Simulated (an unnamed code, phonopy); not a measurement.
## BeSe (F-43m): thermal expansion under pressure

Wanted: expansion, heat capacity and stiffness of BeSe along isobars.

Method: DFT RPBE, scalar-relativistic, plane waves, PAW, in the unnamed code.

This is a report of a sequence of runs, with most program output left out.

The database entry behind the starting cell differs from later determinations by our own check (about 1.3 % short), so it need not match the best structure at ambient conditions.

### 1. Starting point

The structure is cubic, space group F-43m (No. 216). Conventional cell: a = 5.070 Å, b = 5.070 Å, c = 5.070 Å, α = 90.00°, β = 90.00°, γ = 90.00°. Nearest to Be lie 4 Se at 2.20 Å. Se has 4 Be at 2.20 Å nearest. Farther neighbours and most contacts between anions are not listed.

### 2. A first coarse run

A cheap single point shows whether the cell is a metal or an insulator and how far it is from rest; that sets the k-mesh and the occupations of what follows.

The input, input.yaml:

```yaml
crystal:
  lattice:
    - [0.0, 2.535, 2.535]
    - [2.535, 0.0, 2.535]
    - [2.535, 2.535, 0.0]
  atoms:
    - { symbol: Be, position: [0.0, 0.0, 0.0] }
    - { symbol: Se, position: [0.25, 0.25, 0.25] }
kpoints:
  mp_grid: { grid: [6, 6, 6] }
hamiltonian:
  xc: rpbe
scf:
  occupations: { method: gaussian, width: 0.1 }
output:
  forces: true
  stress: true
  eigenvalues: true
```

On the command line:

```console
dft run input.yaml --threads 4 --pin off --max-ram 8192MiB --backend cpu --events-out ev --progress --plain --runs-dir out
```

It took 1.4 s on 4 threads of Intel Xeon Platinum 8488C (Sapphire Rapids), shared host; peak memory 0.34 GiB.

A gap read on the k-mesh alone can miss the band edges.

This step gave:

```yaml
pressure: 7.582 GPa
gap_on_the_k_mesh: 2.638 eV
volume_per_atom: 16.29 Å³
```

The start is under 7.6 GPa at this level and looks like an insulator or semiconductor on this mesh.

### 3. Relaxation

The vibrations must be taken about the equilibrium of this functional, not about the starting cell, so the structure is relaxed.

input.yaml, the sections that differ from step 2:

```yaml
kpoints:
  mp_grid: { grid: [8, 8, 8] }
scf:
  occupations: { method: gaussian, width: 0.02 }
output:
  forces: true
  stress: true
  eigenvalues: true
  write_density: true
  write_potential: true
  elf: true
  volumetric_format: npy
relax:
  adjacent_minimum: "off"
  f_tol: 0.005
  max_steps: 80
  cell: { stress_tol: 0.05 }
# crystal, hamiltonian: as in step 2
```

It took 2.5 s on 4 threads; peak memory 0.4 GiB; 8.2 s of CPU time.

Step by step:

| step | energy less that of the first step (eV) | largest force component (eV/Å) | pressure (GPa) | volume (Å³) |
| --- | --- | --- | --- | --- |
| 1 | 0.0000 | 0.0000 | 7.54 | 32.58 |
| 2 | -0.0625 | 0.0000 | 1.67 | 34.84 |
| 3 | -0.0665 | 0.0000 | 0.19 | 35.54 |
| 4 | -0.0665 | 0.0000 | 0.01 | 35.63 |
| 5* | -0.0668 | 0.0000 | 0.01 | 35.63 |

Relaxation steps marked * repeat the geometry before them on a plane-wave basis chosen anew for their cell, so energy and pressure can jump there.

Forces are held to the 24 operations that the run works with; a distortion that breaks them can't arise in this run.

| conventional cell, symmetrised | before | after | change |
| --- | --- | --- | --- |
| a (Å) | 5.070 | 5.223 | +3.0 % |
| b (Å) | 5.070 | 5.223 | +3.0 % |
| c (Å) | 5.070 | 5.223 | +3.0 % |
| volume (Å³/atom) | 16.29 | 17.82 | +9.4 % |

The relaxed structure:

```xyz
2
Lattice="0.0000 2.6117 2.6117 2.6117 0.0000 2.6117 2.6117 2.6117 0.0000" Properties=species:S:1:pos:R:3 pbc="T T T"
Be    0.0000    0.0000    0.0000
Se    1.3059    1.3059    1.3059
```

Numbers from this step:

* pressure: 0.01438 GPa
* gap on the k-mesh: 2.843 eV
* volume per atom: 17.82 Å³

ELF in the ac plane of a cell with a along [110], b along [-110] and c along [001] of the cube at fractional y = 0.000, with atoms of Be and Se within 0.2 Å of it. It is the smooth field of the valence electrons, not physical close to the nuclei.

Values, 8 rows by 16 columns, each cell a mean:
```
0.15 0.68 0.84 0.78 0.76 0.83 0.80 0.31 0.15 0.68 0.84 0.78 0.76 0.83 0.80 0.31
0.36 0.77 0.81 0.49 0.37 0.74 0.82 0.52 0.36 0.77 0.81 0.49 0.37 0.74 0.82 0.52
0.14 0.52 0.72 0.57 0.49 0.70 0.64 0.26 0.14 0.52 0.72 0.57 0.49 0.70 0.64 0.26
0.03 0.18 0.50 0.69 0.71 0.59 0.30 0.06 0.03 0.18 0.50 0.69 0.71 0.59 0.30 0.06
0.03 0.03 0.08 0.20 0.23 0.12 0.04 0.03 0.03 0.03 0.08 0.20 0.23 0.12 0.04 0.03
0.13 0.09 0.04 0.02 0.02 0.03 0.07 0.12 0.13 0.09 0.04 0.02 0.02 0.03 0.07 0.12
0.27 0.19 0.09 0.04 0.03 0.07 0.16 0.25 0.27 0.19 0.09 0.04 0.03 0.07 0.16 0.25
0.03 0.18 0.37 0.39 0.39 0.39 0.27 0.06 0.03 0.18 0.37 0.39 0.39 0.39 0.27 0.06
```
Columns run along a (7.4 Å), rows up along c (5.2 Å), edges of the conventional cell, whose origin can differ from the input's. Atoms in or near the plane, at fractional coordinates: Be at (0.50, 0.00), Be at (0.00, 0.00), Se at (0.75, 0.75), Se at (0.25, 0.75).

Valence density in the ac plane of a cell with a along [110], b along [-110] and c along [001] of the cube at fractional y = 0.000, with atoms of Be and Se within 0.2 Å of it. It is the smooth field of the valence electrons, not physical close to the nuclei.

Ten steps, logarithmic in the rise over the least value, from '_' (0 e/Å³) to '@' (34 e/Å³), each cell a mean:
```
__..................____................__
__....::--==--::....__....::--====--::....
__..::--##%%##--::..____..::++%%%%++::..__
____..==%%@@%%==..______..::**@@@@**::..__
____..::++##++::..________::==****==::____
______..::--::..__________..::::::::..____
________......______________........______
__________________________________________
__________________________________________
__________________________________________
__________________________________________
__________________________________________
__________________________________________
__________________________________________
```
Columns run along a (7.4 Å), rows up along c (5.2 Å), edges of the conventional cell, whose origin can differ from the input's. Atoms in or near the plane, at fractional coordinates: Be at (0.50, 0.00), Be at (0.00, 0.00), Se at (0.75, 0.75), Se at (0.25, 0.75).

Electrostatic potential energy in the ac plane of a cell with a along [110], b along [-110] and c along [001] of the cube at fractional y = 0.000, with atoms of Be and Se within 0.2 Å of it. With pseudopotentials it is smooth inside the atoms' cores, unlike the true potential.

Ten even steps from '_' (-25 eV) to '@' (11 eV), each cell a mean:
```
__..##%%##**##%%**..____==####****####==__
==**##++------++##**==++####==----==####++
%%%%##--++**++--##%%%%%%%%++==****==++%%%%
@@@@**--**##**--##@@@@@@%%====##**====%%@@
@@@@##====++====%%@@@@@@@@**--++++--**@@@@
@@@@@@##======##@@@@@@@@@@%%++====**%%@@@@
@@@@@@@@%%%%%%@@@@@@@@@@@@@@@@%%%%@@@@@@@@
@@@@@@@@@@@@@@@@@@@@@@@@@@@@@@@@@@@@@@@@@@
@@@@@@@@@@@@@@@@@@@@@@@@@@@@@@@@@@@@@@@@@@
@@@@@@@@@@@@@@@@@@@@@@@@@@@@@@@@@@@@@@@@@@
@@@@@@@@@@@@@@@@@@@@@@@@@@@@@@@@@@@@@@@@@@
##%%@@@@@@@@@@@@%%%%####%%@@@@@@@@@@@@%%##
..==##@@@@@@@@@@##==..::**%%@@@@@@@@%%**::
__..**%%@@@@@@%%**______--%%@@@@@@@@%%--__
```
Columns run along a (7.4 Å; values clipped at the 3rd and 97th percentile), rows up along c (5.2 Å), edges of the conventional cell, whose origin can differ from the input's. Atoms in or near the plane, at fractional coordinates: Be at (0.50, 0.00), Be at (0.00, 0.00), Se at (0.75, 0.75), Se at (0.25, 0.75).

The relaxation ends with a pressure of 0.01 GPa.

### 4. A second relaxation

The relaxation is run once more from where the first one ended, as the script does after a large change of volume or of the gap, with mesh and occupations reviewed.

input.yaml, the sections that differ from step 3:

```yaml
crystal:
  lattice:
    - [0.0, 2.6117445385, 2.6117445385]
    - [2.6117445385, 0.0, 2.6117445385]
    - [2.6117445385, 2.6117445385, 0.0]
  atoms:
    - { symbol: Be, position: [0.0, 0.0, 0.0] }
    - { symbol: Se, position: [0.25, 0.25, 0.25] }
output:
  forces: true
  stress: true
  eigenvalues: true
# kpoints, hamiltonian, scf, relax: as in step 3
```

Elapsed: 0.83 s, on 4 threads; peak memory 0.39 GiB.

Little changed from the start: no atom moved by 0.005 Å and no cell edge by 0.1 %.

Numbers from this step:

```yaml
pressure: 0.01439 GPa
```

### 5. Tight relaxation

The thresholds are tightened for a last relaxation ahead of the phonons, and where mesh or smearing change with them the cell follows.

input.yaml, the sections that differ from step 4:

```yaml
scf:
  occupations: { method: fixed }
relax:
  adjacent_minimum: "off"
  f_tol: 0.001
  max_steps: 60
  cell: { stress_tol: 0.01 }
# crystal, kpoints, hamiltonian, output: as in step 4
```

It took 1.3 s on 4 threads; peak memory 0.38 GiB; 4.2 s of CPU time.

Little changed from the start: no atom moved by 0.005 Å and no cell edge by 0.1 %.

This step gave:

| Item | Value |
| --- | --- |
| pressure | 0.002219 GPa |
| gap on the k-mesh | 2.844 eV |

The residual pressure is 0.0022 GPa, small enough for phonons.

### 6. An input with a fault

This input was changed on purpose, to see how the program answers.

The input, input.yaml:

```yaml
crystal:
  lattice:
    - [0.0, 2.6118945372, 2.6118945372]
    - [2.6118945372, 0.0, 2.6118945372]
    - [2.6118945372, 2.6118945372, 0.0]
  atoms:
    - { symbol: Be, position: [0.0, 0.0, 0.0] }
    - { symbol: Se, position: [0.25, 0.25, 0.25] }
kpoints:
  mp_grid: { grid: [8, 8, 8] }
hamiltonian:
  xc: rpbe
scf:
  occupations: { method: fixed }
  max_iter: 80
output:
  eigenvalues: true
phonons:
  method: dfpt
  qmesh: [4, 4, 4]
  thermal_expansion: { pressure: "5 eV" }
```

Run time: 0.03 s. Hardware: 4 threads; peak memory 0.03 GiB.

The input was rejected at the start.

The program's message: “Error: YAML parse error: error: line 21 column 34: expected [pressure], got [energy] (`eV`)
  --> <input>:21:34
   |
19 |   method: dfpt
20 |   qmesh: [4, 4, 4]
21 |   thermal_expansion: { pressure: " …”

The fault put into the input: a pressure in the wrong unit.

### 7. Relaxation under pressure, pressure 5 GPa

The study at pressure needs a start near its own equilibrium, so the cell is first relaxed to that pressure.

input.yaml, the sections that differ from step 6:

```yaml
scf:
  occupations: { method: fixed }
output:
  forces: true
  stress: true
  eigenvalues: true
relax:
  adjacent_minimum: "off"
  f_tol: 0.001
  max_steps: 60
  cell: { stress_tol: 0.05, p_target: 5.0 }
# crystal, kpoints, hamiltonian: as in step 6
# phonons: removed
```

Run time: 1.8 s. Hardware: 4 threads; peak memory 0.39 GiB.

The steps of the relaxation:

| step | energy less that of the first step (eV) | largest force component (eV/Å) | pressure (GPa) | volume (Å³) |
| --- | --- | --- | --- | --- |
| 1 | 0.0000 | 0.0000 | 0.00 | 35.64 |
| 2 | 0.0290 | 0.0000 | 4.75 | 33.57 |
| 3 | 0.0322 | 0.0000 | 5.02 | 33.47 |
| 4* | 0.0323 | 0.0000 | 5.02 | 33.47 |

Relaxation steps marked * repeat the geometry before them on a plane-wave basis chosen anew for their cell, so energy and pressure can jump there.

The run keeps the 24 symmetry operations that it works with, so distortions that break them were not tested.

| conventional cell, symmetrised | before | after | change |
| --- | --- | --- | --- |
| a (Å) | 5.224 | 5.115 | -2.1 % |
| b (Å) | 5.224 | 5.115 | -2.1 % |
| c (Å) | 5.224 | 5.115 | -2.1 % |
| volume (Å³/atom) | 17.82 | 16.73 | -6.1 % |

Final coordinates:

```
Be Se
1.0
     0.00000    2.55774    2.55774
     2.55774    0.00000    2.55774
     2.55774    2.55774    0.00000
Be Se
1 1
Direct
  0.00000 0.00000 0.00000
  0.25000 0.25000 0.25000
```

This step gave:

```yaml
pressure: 5.018 GPa
gap_on_the_k_mesh: 2.704 eV
volume_per_atom: 16.73 Å³
```

The cell shrank by 6.1 % in volume.

### 8. The quasi-harmonic study, pressure 5 GPa

Thermal expansion follows from how the free energy of the vibrations (and of the electrons in a metal) changes with strain, so the program makes strained cells, their phonons and a fit in one run.

The input, input.yaml:

```yaml
crystal:
  lattice:
    - [0.0, 2.5577376473, 2.5577376473]
    - [2.5577376473, 0.0, 2.5577376473]
    - [2.5577376473, 2.5577376473, 0.0]
  atoms:
    - { symbol: Be, position: [0.0, 0.0, 0.0] }
    - { symbol: Se, position: [0.25, 0.25, 0.25] }
kpoints:
  mp_grid: { grid: [8, 8, 8] }
hamiltonian:
  xc: rpbe
scf:
  occupations: { method: fixed }
output:
  eigenvalues: true
phonons:
  method: dfpt
  qmesh: [4, 4, 4]
  temperatures: { t_max: 800.0, t_step: 50 }
  thermal_expansion: { pressure: 5.0 }
```

Elapsed: 5.3 min, on 4 threads; peak memory 1 GiB.

Numbers from this step:

* gap on the k-mesh: 2.703 eV
* volume expansion coefficient at 298 K: 18.29 1e-6/K
* C_P at 298 K: 19.63 J/mol-atom/K
* entropy at 298 K: 21.31 J/mol-atom/K
* isothermal bulk modulus at 298 K: 86.51 GPa
* Grüneisen parameter at 298 K: 0.8250
* volume at 298 K: 16.91 Å³/atom
* principal linear expansion coefficients at 298 K: 6.098, 6.098, 6.098 1e-6/K

Strained cells of the study; zero-point energy where phonons were solved; the pressures are stresses at a fixed cutoff and can carry an offset from the finite basis. Expansion cells, by row:

| cell | \|a\| (Å) | \|b\| (Å) | \|c\| (Å) | V (Å³/atom) | E - E_lowest (meV/atom) | pressure, compression positive (GPa) | gap (eV) | zero-point energy (meV/atom) |
| --- | --- | --- | --- | --- | --- | --- | --- | --- |
| 1 | 3.617 | 3.617 | 3.617 | 16.73 | 15.08 | 5.014 | 2.703 | - |
| 2 | 3.646 | 3.646 | 3.646 | 17.14 | 5.041 | 2.965 | 2.759 | - |
| 3 | 3.588 | 3.588 | 3.588 | 16.34 | 30.17 | 7.25 | 2.645 | - |
| 4 | 3.618 | 3.618 | 3.618 | 16.74 | 14.89 | 4.981 | 2.704 | 62.64 |
| 5 | 3.636 | 3.636 | 3.636 | 16.99 | 8.079 | 3.68 | 2.739 | 61.51 |
| 6 | 3.63 | 3.63 | 3.63 | 16.91 | 10.02 | 4.083 | 2.728 | 61.87 |
| 7 | 3.642 | 3.642 | 3.642 | 17.09 | 6.053 | 3.218 | 2.752 | 61.1 |
| 8 | 3.655 | 3.655 | 3.655 | 17.26 | 2.979 | 2.385 | 2.775 | 60.34 |
| 9 | 3.582 | 3.582 | 3.582 | 16.25 | 34.5 | 7.808 | 2.631 | - |
| 10 | 3.6 | 3.6 | 3.6 | 16.49 | 23.68 | 6.357 | 2.668 | - |
| 11 | 3.674 | 3.674 | 3.674 | 17.53 | 0 | 1.195 | 2.809 | - |

Quasi-harmonic; a, b, c are the run's own cell vectors. Expansion, by row:

| T (K) | a (Å) | b (Å) | c (Å) | alpha (deg) | beta (deg) | gamma (deg) | cell volume (Å³/cell) | alpha_a (1e-6/K) | alpha_b (1e-6/K) | alpha_c (1e-6/K) | alpha_V (1e-6/K) | C_P (J/mol-atom/K) | C_V (J/mol-atom/K) | S (J/mol-atom/K) | B_T (GPa) | B_S (GPa) | Grueneisen | extrapolation | fit error (1e-6/K) |
| --- | --- | --- | --- | --- | --- | --- | --- | --- | --- | --- | --- | --- | --- | --- | --- | --- | --- | --- | --- |
| 0 | 3.627 | 3.627 | 3.627 | 60 | 60 | 60 | 33.74 | 0 | 0 | 0 | 0 | 0 | 0 | 0 | 87.91 | 87.91 | - | 0 | 0 |
| 50 | 3.627 | 3.627 | 3.627 | 60 | 60 | 60 | 33.74 | 0.36 | 0.36 | 0.36 | 1.09 | 3.676 | 3.676 | 1.44 | 87.89 | 87.89 | 0.264 | 0 | 0 |
| 100 | 3.627 | 3.627 | 3.627 | 60 | 60 | 60 | 33.75 | 1.41 | 1.41 | 1.41 | 4.22 | 8.964 | 8.963 | 5.78 | 87.79 | 87.81 | 0.42 | 0 | 0 |
| 150 | 3.628 | 3.628 | 3.628 | 60 | 60 | 60 | 33.76 | 2.79 | 2.79 | 2.79 | 8.37 | 12.68 | 12.67 | 10.14 | 87.58 | 87.65 | 0.589 | 0 | 0 |
| 200 | 3.628 | 3.628 | 3.628 | 60 | 60 | 60 | 33.78 | 4.18 | 4.18 | 4.18 | 12.54 | 15.72 | 15.7 | 14.22 | 87.27 | 87.43 | 0.709 | 0 | 0.01 |
| 250 | 3.629 | 3.629 | 3.629 | 60 | 60 | 60 | 33.8 | 5.29 | 5.29 | 5.29 | 15.88 | 18.02 | 17.96 | 17.99 | 86.9 | 87.17 | 0.782 | 0 | 0.01 |
| 298.1 | 3.63 | 3.63 | 3.63 | 60 | 60 | 60 | 33.83 | 6.1 | 6.1 | 6.1 | 18.29 | 19.63 | 19.54 | 21.31 | 86.51 | 86.9 | 0.825 | 0 | 0.01 |
| 300 | 3.63 | 3.63 | 3.63 | 60 | 60 | 60 | 33.83 | 6.12 | 6.12 | 6.12 | 18.37 | 19.68 | 19.59 | 21.43 | 86.5 | 86.89 | 0.826 | 0 | 0.01 |
| 350 | 3.631 | 3.631 | 3.631 | 60 | 60 | 60 | 33.86 | 6.74 | 6.74 | 6.74 | 20.22 | 20.88 | 20.76 | 24.56 | 86.07 | 86.59 | 0.855 | 0 | 0.01 |
| 400 | 3.633 | 3.633 | 3.633 | 60 | 60 | 60 | 33.9 | 7.21 | 7.21 | 7.21 | 21.62 | 21.77 | 21.6 | 27.41 | 85.64 | 86.28 | 0.875 | 0 | 0.01 |
| 450 | 3.634 | 3.634 | 3.634 | 60 | 60 | 60 | 33.94 | 7.56 | 7.56 | 7.56 | 22.69 | 22.43 | 22.23 | 30.01 | 85.19 | 85.96 | 0.889 | 0 | 0.01 |
| 500 | 3.635 | 3.635 | 3.635 | 60 | 60 | 60 | 33.98 | 7.85 | 7.85 | 7.85 | 23.55 | 22.94 | 22.7 | 32.4 | 84.74 | 85.63 | 0.899 | 0 | 0.01 |
| 550 | 3.637 | 3.637 | 3.637 | 60 | 60 | 60 | 34.02 | 8.08 | 8.08 | 8.08 | 24.25 | 23.34 | 23.06 | 34.61 | 84.28 | 85.3 | 0.908 | 0 | 0.01 |
| 600 | 3.638 | 3.638 | 3.638 | 60 | 60 | 60 | 34.06 | 8.28 | 8.28 | 8.28 | 24.84 | 23.67 | 23.35 | 36.65 | 83.82 | 84.96 | 0.914 | 0 | 0.01 |
| 650 | 3.64 | 3.64 | 3.64 | 60 | 60 | 60 | 34.1 | 8.45 | 8.45 | 8.45 | 25.34 | 23.93 | 23.57 | 38.56 | 83.36 | 84.62 | 0.92 | 0 | 0.01 |
| 700 | 3.641 | 3.641 | 3.641 | 60 | 60 | 60 | 34.14 | 8.6 | 8.6 | 8.6 | 25.79 | 24.15 | 23.76 | 40.34 | 82.89 | 84.27 | 0.925 | 0 | 0.01 |
| 750 | 3.643 | 3.643 | 3.643 | 60 | 60 | 60 | 34.19 | 8.73 | 8.73 | 8.73 | 26.18 | 24.34 | 23.91 | 42.01 | 82.42 | 83.93 | 0.929 | 0 | 0.02 |
| 800 | 3.645 | 3.645 | 3.645 | 60 | 60 | 60 | 34.23 | 8.85 | 8.85 | 8.85 | 26.54 | 24.51 | 24.03 | 43.59 | 81.95 | 83.58 | 0.933 | 0 | 0.03 |

The expansion coefficient by temperature; values in 1e-6/K:

| temperature (K) | volume | principal 1 |
| --- | --- | --- |
| 0 | 0 | 0 |
| 50 | 1.09 | 0.36 |
| 100 | 4.22 | 1.41 |
| 150 | 8.37 | 2.79 |
| 200 | 12.5 | 4.18 |
| 250 | 15.9 | 5.29 |
| 298 | 18.3 | 6.1 |
| 300 | 18.4 | 6.12 |
| 350 | 20.2 | 6.74 |
| 400 | 21.6 | 7.21 |
| 450 | 22.7 | 7.56 |
| 500 | 23.6 | 7.85 |
| 550 | 24.2 | 8.08 |
| 600 | 24.8 | 8.28 |
| 650 | 25.3 | 8.45 |
| 700 | 25.8 | 8.6 |
| 750 | 26.2 | 8.73 |
| 800 | 26.5 | 8.85 |

At 298 K the volume expansion is 18.3 × 10⁻⁶/K and B_T is 86.5 GPa. The program raised the cutoff to 487.2 eV by itself: with no cutoff typed, the study takes about 1.16 times the default for its relaxations and scales it with the volume for the phonons.

### 9. Free-energy fit

This step: DFT RPBE, scalar-relativistic, plane waves, PAW (phonopy 4.10.0).

This step gave:

```yaml
volume_expansion_coefficient_at_300_k: 18.27 1e-6/K
isothermal_bulk_modulus_at_300_k: 86.49 GPa
c_p_at_300_k: 19.70 J/mol-atom/K
grueneisen_parameter_at_300_k: 0.822
```

Table of energy (each curve on its own zero) by volume; values in meV/atom:

| volume (Å³/atom) | static | F at 0 K | F at 300 K | F at 800 K |
| --- | --- | --- | --- | --- |
| 16.739 | 11.9 | 13.1 | 13.4 | 15.0 |
| 16.911 | 7.04 | 7.42 | 7.54 | 8.08 |
| 16.991 | 5.1 | 5.12 | 5.13 | 5.18 |
| 17.085 | 3.07 | 2.68 | 2.56 | 2.02 |
| 17.261 | 0 | -1.15 | -1.53 | -3.18 |

At 5 GPa: the fit is of F + PV, and the F(V) shown holds no PV. Qha vinet, by row:

| T (K) | fitted volume (Å³/atom) | alpha_V (1e-6/K) | B_T (GPa) | C_P (J/mol-atom/K) | Grueneisen |
| --- | --- | --- | --- | --- | --- |
| 100 | 16.87 | 4.41 | 87.76 | 8.854 | 0.439 |
| 150 | 16.88 | 8.38 | 87.55 | 12.67 | 0.5883 |
| 200 | 16.89 | 12.4 | 87.25 | 15.71 | 0.7012 |
| 250 | 16.9 | 15.74 | 86.89 | 18.02 | 0.775 |
| 300 | 16.92 | 18.27 | 86.49 | 19.7 | 0.8216 |
| 350 | 16.93 | 20.15 | 86.08 | 20.9 | 0.8519 |
| 400 | 16.95 | 21.56 | 85.65 | 21.79 | 0.8725 |
| 450 | 16.97 | 22.65 | 85.21 | 22.45 | 0.8873 |
| 500 | 16.99 | 23.52 | 84.77 | 22.96 | 0.8984 |
| 550 | 17.01 | 24.22 | 84.33 | 23.36 | 0.907 |
| 600 | 17.03 | 24.81 | 83.88 | 23.68 | 0.914 |
| 650 | 17.05 | 25.31 | 83.43 | 23.95 | 0.9198 |
| 700 | 17.07 | 25.75 | 82.98 | 24.17 | 0.9247 |

Volume expansion coefficient against temperature; values in 1e-6/K:

| temperature (K) | phonopy-qha, Vinet | unnamed code's own study |
| --- | --- | --- |
| 100 | 4.41 | 4.22 |
| 150 | 8.38 | 8.37 |
| 200 | 12.4 | 12.5 |
| 250 | 15.7 | 15.9 |
| 300 | 18.3 | 18.4 |
| 350 | 20.1 | 20.2 |
| 400 | 21.6 | 21.6 |
| 450 | 22.6 | 22.7 |
| 500 | 23.5 | 23.6 |
| 550 | 24.2 | 24.2 |
| 600 | 24.8 | 24.8 |
| 650 | 25.3 | 25.3 |
| 700 | 25.8 | 25.8 |

The fit gives a volume expansion of 18.3 × 10⁻⁶/K at 300 K, against 18.3 at 298 K from the study itself, whose static fit uses more cells.

[end of part 1 of 2]

[Logs are printed without paths, hosts, clocks, repeated set-up lines and the standing remarks that a program may print on its own settings, such as how far it seeks lower states.]

[Hosts, paths, dates, database ids (printed as entryN), source tags and the programs' standing remarks are cut or masked in the printed files.]

[A step with changed settings may run another functional than the one named; its input shows which.]
